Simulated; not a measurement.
## AlAs (F-43m): the dielectric response by several routes

Wanted: ε∞ of AlAs (F-43m) from perturbation theory, a sum over states and the RPA step of G0W0, with cost.

Method: linear response on PBE, plane waves, PAW.

## 1. Starting point

It takes space group F-43m (No. 216, cubic). Conventional cell: a = 5.661 Å, b = 5.661 Å, c = 5.661 Å, α = 90.00°, β = 90.00°, γ = 90.00°. Nearest to Al lie 4 As at 2.45 Å. Nearest to As lie 4 Al at 2.45 Å. Farther neighbours are not listed.

The cell and positions come from the Crystallography Open Database and are kept as given unless a step says otherwise.

## 2. Response to a homogeneous field

The response to a uniform field gives ε∞, a yardstick for the screening that GW builds on its mesh.

This step: dielectric response by perturbation theory, PBE, plane waves, PAW; PAW set soft_1.

Input file input.yaml:

```yaml
crystal:
  lattice:
    - [0.0, 2.8304, 2.8304]
    - [2.8304, 0.0, 2.8304]
    - [2.8304, 2.8304, 0.0]
  atoms:
    - { symbol: Al, position: [0.0, 0.0, 0.0] }
    - { symbol: As, position: [0.25, 0.25, 0.25] }
kpoints:
  mp_grid: { grid: [6, 6, 6] }
hamiltonian:
  xc: pbe
  pseudopotentials: { kind: paw, paw: { folder: soft_1 } }
scf:
  occupations: { method: fixed }
dielectric: {}
```

Command:

```bash
$ dft run input.yaml --threads 3 --pin off --max-ram 92160MiB --backend cuda --events-out ev --progress --plain --runs-dir out --devices 1 --max-vram 13GiB
```

Numbers of over 12 decimals in the logs are rounded to 6 here.

Output:

```text
GPUs: using 1 of 1 available (devices: 1).
Engine: dft, x86_64-unknown-linux-gnu
Pseudopotentials: kind: paw
Pseudopotential: Al, paw, valence charge 3, recommended cutoff 420 eV (normal), soft_1/Al.paw
Pseudopotential: As, paw, valence charge 15, recommended cutoff 420 eV (normal), soft_1/As.paw
Functional definition: PBE
  parameter kappa = 0.804
  parameter beta = 0.066725
  exchange = pbe_x(kappa = kappa, mu = beta*pi^2/3)
  correlation = pbe_c(beta = beta)
device memory: the entry about to start is reckoned to put 0.9 GiB on a device that reports 55.4 GiB free (of which the cap on the GPU budget leaves the run 13.0 GiB)
GPU FFT provider: cuFFT
GPU libraries: cuBLAS 13.8.2, cuFFT 12.4.0, cuSOLVER 12.3.4
Crystal: 2 atoms, lattice volume = 45.350 Å³
Basis set: ecut = 420 eV, 893 PW (Γ), exchange–correlation on 54×54×54 points (8 copies of the dense FFT grid, shifted against one another)
Bands: 13, of which v1, the nominal top of the filled ones, is band 9 counted from 1 (8 counted from 0)
Symmetry: 24 space group operations
k-points: 46 of 216 (irreducible under 4 space group operations, time reversal used)
Non-local potential: Al, projectors of the file, l = 0: 2, l = 1: 2, l = 2: 1
Non-local potential: As, projectors of the file, l = 0: 2, l = 1: 2, l = 2: 3, l = 3: 1
PAW form: soft (Blöchl's): semilocal exchange-correlation on the pseudo side does not see the compensation charge
PAW one-centre angular grid: Al, 110 points (default); XC on 64 Gauss nodes
PAW one-centre angular grid: As, 590 points (default); XC on 64 Gauss nodes
Initial density: superposition of atomic densities (chi_scale 0.1, normalization cell, long waves kept (reshape's long-wave potential 0.00 eV rms))
Initial wavefunctions: pseudopotential atomic-orbital guess
GPU buffer pool allocated for 19683 grid points (all kernels)
GPU transforms: local potential and band sums: pruned to the plane-wave sphere, on 27×27×27
Functional: x = pbe(κ = 0.804, μ = 0.219515), c = pbe(β = 0.066725)
SCF iter   1: F=—  HF=-5394.730620 eV  |F-HF|=—  |Δ(HF+E_count)|=         —  Δρ=3.67e-2  dr2=6.87e-1  ethr=3.10e-3  ⟨swp⟩=4.0  Hψ=3080  notcnv=0  defer=68
preconditioner: auto → none  [insulator: Δε(μ)=1.808 eV  Ē_g=10.100 eV  n_scr=14 (ndim 8)  ℏωp=15.6 eV  f_vac=0.000  ε∞_Penn≈3.4]
SCF iter   2: F=—  HF=-5394.611212 eV  |F-HF|=—  |Δ(HF+E_count)|=   1.19e-1  Δρ=1.68e-2  dr2=9.55e-2  ethr=3.10e-3  ⟨swp⟩=2.0  Hψ=1084  notcnv=0  defer=79
SCF iter   3: F=—  HF=-5394.602229 eV  |F-HF|=—  |Δ(HF+E_count)|=   8.98e-3  Δρ=4.21e-3  dr2=9.19e-3  ethr=5.31e-4  ⟨swp⟩=3.0  Hψ=1115  notcnv=0  defer=81
SCF iter   4: F=—  HF=-5394.599553 eV  |F-HF|=—  |Δ(HF+E_count)|=   2.68e-3  Δρ=8.34e-4  dr2=1.65e-4  ethr=5.10e-5  ⟨swp⟩=2.0  Hψ=1112  notcnv=0  defer=84
SCF iter   5: F=—  HF=-5394.599593 eV  |F-HF|=—  |Δ(HF+E_count)|=   4.02e-5  Δρ=1.97e-4  dr2=7.01e-6  ethr=9.16e-7  ⟨swp⟩=2.1  Hψ=823  notcnv=0  defer=84
SCF iter   6: F=—  HF=-5394.599600 eV  |F-HF|=—  |Δ(HF+E_count)|=   6.77e-6  Δρ=2.28e-5  dr2=1.23e-7  ethr=3.89e-8  ⟨swp⟩=2.1  Hψ=740  notcnv=0
SCF iter   7: F=—  HF=-5394.599631 eV  |F-HF|=—  |Δ(HF+E_count)|=   3.17e-5  Δρ=1.67e-6  dr2=1.37e-9  ethr=6.85e-10  ⟨swp⟩=2.0  Hψ=1012  notcnv=0
SCF iter   8: F=-5394.599631 eV  HF=-5394.599631 eV  |F-HF|=3.00e-11  |Δ(HF+E_count)|=   1.76e-9  Δρ=1.99e-7  dr2=1.34e-11  ethr=1.00e-12  ⟨swp⟩=4.3  Hψ=2532  notcnv=0
SCF 1 converged in 8 iterations: F = -5394.599631 eV  dr2 = 1.34e-11
  greatest PAW one-centre occupation: 0.999 electrons in one spin orbital (limit 2), on the As atom at site 1 (counted from 0), in its partial waves of l = 2
the response reads at least the filled bands of the reference SCF and the lowest empty band at each k-point, and that SCF's band table does not vouch for those bands. The notice of the band table in this run's record says why
device memory: the entry about to start is reckoned to put 0.3 GiB on a device that reports 61.3 GiB free (of which the cap on the GPU budget leaves the run 13.0 GiB)
NSCF: frozen V_eff on 1 k-points
device memory: the entry about to start is reckoned to put 0.3 GiB on a device that reports 60.1 GiB free (of which the cap on the GPU budget leaves the run 13.0 GiB)
NSCF: frozen V_eff on 1 k-points
device memory: the entry about to start is reckoned to put 0.1 GiB on a device that reports 60.6 GiB free (of which the cap on the GPU budget leaves the run 13.0 GiB)
device memory: the entry about to start is reckoned to put 0.7 GiB on a device that reports 60.6 GiB free (of which the cap on the GPU budget leaves the run 13.0 GiB)
DFPT response loops at Γ: preconditioner auto → none (the input reference at scf.mixing.eps_inf says where Resta's filter doesn't serve); β = 0.50; Broyden in place of MSR1
── the response to a field inside a basis, on 6×6×6 k-points: an SCF that follows is theirs, and a resumed run solves both again ──
device memory: the entry about to start is reckoned to put 0.2 GiB on a device that reports 59.6 GiB free (of which the cap on the GPU budget leaves the run 13.0 GiB)
GPU FFT provider: cuFFT
GPU libraries: cuBLAS 13.8.2, cuFFT 12.4.0, cuSOLVER 12.3.4
Bands: 10, of which v1, the nominal top of the filled ones, is band 9 counted from 1 (8 counted from 0)
k-points: 28 of 216 (irreducible under 6 space group operations, time reversal used)
Initial density: handed on by an earlier stage of this run
Initial wavefunctions: pseudopotential atomic-orbital guess (no wavefunctions were taken with the density)
GPU buffer pool allocated for 19683 grid points (all kernels)
GPU transforms: band sums: pruned to the plane-wave sphere, on 27×27×27
Eigensolver: Dense (28 Hₖ)
SCF iter   1: F=—  HF=-5394.610197 eV  |F-HF|=—  |Δ(HF+E_count)|=         —  Δρ=3.11e-4  dr2=7.22e-5  ethr=1.00e-1
preconditioner: auto → none  [insulator: Δε(μ)=1.763 eV  Ē_g=7.706 eV  n_scr=14 (ndim 8)  ℏωp=15.6 eV  f_vac=0.005  ε∞_Penn≈5.1]
SCF iter   2: F=—  HF=-5394.610181 eV  |F-HF|=—  |Δ(HF+E_count)|=   1.58e-5  Δρ=1.12e-4  dr2=5.09e-6  ethr=4.01e-7
SCF iter   3: F=—  HF=-5394.610182 eV  |F-HF|=—  |Δ(HF+E_count)|=   3.75e-7  Δρ=4.23e-5  dr2=8.46e-7  ethr=2.83e-8
SCF iter   4: F=-5394.610182 eV  HF=-5394.610182 eV  |F-HF|=1.51e-8  |Δ(HF+E_count)|=   2.61e-7  Δρ=7.24e-6  dr2=1.67e-8  ethr=4.70e-9
SCF 1 converged in 4 iterations: F = -5394.610182 eV  dr2 = 1.67e-8
device memory: the entry about to start is reckoned to put 0.1 GiB on a device that reports 59.3 GiB free (of which the cap on the GPU budget leaves the run 13.0 GiB)
device memory: the entry about to start is reckoned to put 0.3 GiB on a device that reports 58.7 GiB free (of which the cap on the GPU budget leaves the run 12.9 GiB)
DFPT response loops at Γ: mixed as the last ones told, above
SCF converged after 8 iterations
Free energy (F): -5394.599631 eV
Harris-Foulkes:  -5394.599631 eV  (|F-HF|=3.00e-11)
Internal energy: -5394.599631 eV  (E = F + TS)
E sigma→0 (E₀):  -5394.599631 eV
Fermi energy:    6.115004 eV
--- Per-component energies (eV) ---
  E_band       = -270.860452
  E_kinetic    = 121.029800
  E_local      = -2380.034667  (includes V_loc(G=0)·N_el)
  E_nonlocal   = -383.159434
  E_hartree    = 1295.266746
  E_xc         = -108.382156
  E_vxc        = -103.297320  (∫ρ·V_xc dr)
  E_paw        = -2482.983857  (= ΣΔE_a)
  E_vpaw       = -115.932554  (= ΣTr[D̂ρ^β])
  E_aug_tail   = -0.000005  (compensation charges beyond the density's cutoff)
  E_ewald      = -1456.336059
  E_smearing   = -0.000000  (= −TS)
  E_closure    = -0.000000  (closes the sum)
  Σ components = -5394.599631   (vs F -5394.599631, Δ=0.00e0)
--- Band table (eV; the first three rows and the last of 46) ---
  k-point 0: bands = [... 5 lower, -5.7466, 6.1150, 6.1150, 6.1150, 8.1705, 10.4150, 10.4150, 10.4150]
  k-point 1: bands = [... 5 lower, -5.4790, 4.0230, 5.8534, 5.8534, 8.9454, 10.8500, 10.8500, 11.3153]
  k-point 2: bands = [... 5 lower, -4.8021, 1.6316, 5.4546, 5.4546, 8.4900, 10.9857, 10.9857, 13.6178]
  k-point 45: bands = [... 5 lower, -3.9196, 1.0028, 2.9514, 4.0955, 10.0511, 10.7106, 12.8330, 13.5327]
--- Dielectric response (ions clamped): 3 representative field directions + reference, inside a basis on a mesh of 216 k-points (Σ response iterations 12) ---
  ε∞ (high-frequency dielectric tensor):
        9.280490    -0.000000     0.000000
       -0.000000     9.280490     0.000000
        0.000000     0.000000     9.280490
  Born effective charges Z* (e; rows j = field, columns β = displacement):
    site 0:
         2.13758   -0.00000   -0.00000
         0.00000    2.13758   -0.00000
        -0.00000    0.00000    2.13758
    site 1:
        -2.13758    0.00000    0.00000
        -0.00000   -2.13758    0.00000
         0.00000   -0.00000   -2.13758
  Z* charge neutrality: 3.990e-3 e pre-enforcement
  solved inside a basis spanned on kpoints, on 6×6×6 k-points, its susceptibility summed on 10×10×10: ε∞ is read to err by 3.8e-2, Z* by 2.0e-2 e (field_mesh: kpoints solves on kpoints); Z* is corrected for what the basis lacks
```

Run time: 15 s. Hardware: 1 × NVIDIA H100 80GB HBM3 (shared by 6 runs) with 3 threads of AMD EPYC 7R13 (Zen 3), shared host; peak memory 1 GiB.

Reading the cycles: dr2 is the Hartree energy of the density residual (eV), the measure of convergence; HF is the Harris–Foulkes estimate of the energy, which meets the free energy F at convergence.

Numbers from this step:

```
stated error of ε∞ : 0.038
```

One over ε∞ averages 0.11, well under the quarter of exact exchange in PBE0, which by this rule of thumb may open the gap too far.

High-frequency dielectric tensor:

```
9.28 0.00 0.00
0.00 9.28 0.00
0.00 0.00 9.28
```

Born effective charge (e), principal values of the symmetric part by kind of site:

```
atom  atoms with these values    low  middle   high   mean
 Al1                        1   2.14    2.14   2.14   2.14
 As2                        1  -2.14   -2.14  -2.14  -2.14
```

In full for Al1:

```
2.14 0.00 0.00
0.00 2.14 0.00
0.00 0.00 2.14
```

## 3. Independent-particle spectrum

The independent-particle spectrum shows where the oscillator strength lies, before excitons and local fields.

This step: independent-particle optics on PBE, plane waves, PAW; PAW set soft_1.

input.yaml, the sections that differ from step 2:

```yaml
kpoints:
  mp_grid: { grid: [8, 8, 8] }
scf:
  occupations: { method: fixed }
  n_extra_bands: 31
output:
  optics: { e_range: [0, 25], de: 0.1, sigma: 0.2 }
# crystal, hamiltonian: as in step 2
# dielectric: removed
```

Output:

```text
[...]
GPUs: using 1 of 1 available (devices: 1).
[...]
GPU FFT provider: cuFFT
GPU libraries: cuBLAS 13.8.2, cuFFT 12.4.0, cuSOLVER 12.3.4
Crystal: 2 atoms, lattice volume = 45.350 Å³
Basis set: ecut = 420 eV, 893 PW (Γ)
Bands: 40, of which v1, the nominal top of the filled ones, is band 9 counted from 1 (8 counted from 0)
Symmetry: 24 space group operations
[...]
k-points: 29 of 512 (time reversal used)
[...]
GPU buffer pool allocated for 19683 grid points (all kernels)
[...]
SCF iter   1: F=—  HF=-5394.738720 eV  |F-HF|=—  |Δ(HF+E_count)|=         —  Δρ=3.66e-2  dr2=6.79e-1  ethr=3.10e-3  ⟨swp⟩=4.0  Hψ=4229  notcnv=0  defer=703
[...]
SCF iter   9: F=-5394.610024 eV  HF=-5394.610024 eV  |F-HF|=9.09e-13  |Δ(HF+E_count)|=  2.73e-12  Δρ=2.16e-8  dr2=3.31e-13  ethr=1.00e-12  ⟨swp⟩=10.8  Hψ=8627  notcnv=0
SCF 1 converged in 9 iterations: F = -5394.610024 eV  dr2 = 3.31e-13
[...]
Optics k sum: 0 of 29 k-points
Optics k sum: 2 of 29 k-points
[...]
Optics k sum: 29 of 29 k-points
[...]
SCF converged after 9 iterations
Free energy (F): -5394.610024 eV
[...]
Internal energy: -5394.610024 eV  (E = F + TS)
E sigma→0 (E₀):  -5394.610024 eV
Fermi energy:    6.109830 eV
[...]
--- Band table (eV; the first three rows and the last of 29) ---
  k-point 0: bands = [... 5 lower, -5.7517, 6.1098, 6.1098, 6.1098, 8.1663, 10.4135, 10.4135, 10.4135, ... 27 higher]
  k-point 1: bands = [... 5 lower, -5.5992, 4.6870, 5.9498, 5.9498, 8.9120, 10.6947, 10.6947, 10.8166, ... 27 higher]
  k-point 2: bands = [... 5 lower, -5.1761, 2.7320, 5.6336, 5.6336, 8.7349, 11.0344, 11.0344, 12.5669, ... 27 higher]
  k-point 28: bands = [... 5 lower, -3.7583, 1.0346, 2.9419, 3.2974, 10.4384, 11.7612, 11.8253, 12.1765, ... 27 higher]
```

Elapsed: 9.8 s, on 1 × NVIDIA H100 80GB HBM3 (shared by 6 runs) with 3 threads; peak memory 1.1 GiB; 12 s of CPU time.

This step gave:

```
ε∞ without local fields (xx, yy, zz)                                   : 9.875, 9.875, 9.875
electrons in the f-sum (xx, yy, zz)                                    : 8.961, 8.961, 8.961
bands in the explicit sum (the static value is completed to all bands) : 40
```

The sum gives ε∞ = 9.87 without local fields.

Independent particles, no local fields, Gaussian width 0.2 eV. Table of ε₂, xx=yy=zz by photon energy; read off at these points:

```
photon energy (eV)  ε₂, xx=yy=zz
              1.50             0
              2.00         0.138
              2.50         0.967
              3.00          6.48
              3.50          11.2
              4.00          25.5
              4.20          35.9
              4.50          23.8
              5.00          12.6
              5.50          13.6
              6.00          7.87
              6.50          5.76
              7.00          4.31
              7.50          3.29
              8.00          2.84
              8.50          2.10
              9.00          1.77
              9.50          1.41
             10.00          1.13
             10.50         0.853
             11.00         0.631
             11.50         0.545
             12.00         0.439
             12.50         0.380
             13.00         0.328
             13.50         0.323
             14.00         0.303
             14.50         0.288
             15.00         0.307
             15.50         0.259
             16.00         0.205
             16.50         0.181
             17.00         0.165
             17.50         0.164
             18.00         0.194
             18.50         0.150
             19.00         0.121
             19.50         0.110
             20.00         0.106
             20.50        0.0997
             21.00        0.0900
             21.50        0.0819
             22.00        0.0728
             22.50        0.0797
             23.00        0.0725
             23.50        0.0709
             24.00        0.0716
             24.50        0.0644
             25.00        0.0586
```

Independent particles, no local fields, Gaussian width 0.2 eV. The loss function, xx=yy=zz by photon energy; read off at these points:

photon energy (eV), loss function, xx=yy=zz and a bar:
```
     1.50       0.00 
     2.00       0.00 
     2.50       0.00 
     3.00       0.01 
     3.50       0.03 
     4.00       0.02 
     4.50       0.04 
     5.00       0.07 
     5.50       0.06 
     6.00       0.08 
     6.50       0.09 #
     7.00       0.11 #
     7.50       0.13 #
     8.00       0.14 #
     8.50       0.15 #
     9.00       0.19 #
     9.50       0.19 #
    10.00       0.21 #
    10.50       0.23 #
    11.00       0.26 #
    11.50       0.34 ##
    12.00       0.41 ##
    12.50       0.56 ###
    13.00       0.78 ####
    13.50       1.16 #######
    14.00       1.62 #########
    14.50       2.34 #############
    15.00       2.67 ###############
    15.50       3.24 ##################
    16.00       4.75 ###########################
    16.40       5.30 ##############################
    16.50       5.21 #############################
    17.00       4.15 #######################
    17.50       2.69 ###############
    18.00       2.36 #############
    18.50       2.10 ############
    19.00       1.39 ########
    19.50       0.98 ######
    20.00       0.78 ####
    20.50       0.62 ####
    21.00       0.51 ###
    21.50       0.40 ##
    22.00       0.32 ##
    22.50       0.31 ##
    23.00       0.26 #
    23.50       0.24 #
    24.00       0.23 #
    24.50       0.20 #
    25.00       0.18 #
```

(Part 1 of 2 ends here.)

[Paths, hosts, dates, memory and timing lines, banners, echoed tables and standing remarks are left out of the program output.]

[Logs are printed without paths, hosts, clocks, repeated set-up lines and the standing remarks that a program may print on its own settings, such as how far it seeks lower states.]

[Runs of the session that timed out or met a known fault of the program may be left out.]

[Cells called generated may have been cut or substituted from an entry of the Crystallography Open Database or the Materials Project.]

[Hosts, paths, dates, database ids (printed as entryN), source tags and the programs' standing remarks are cut or masked in the printed files.]
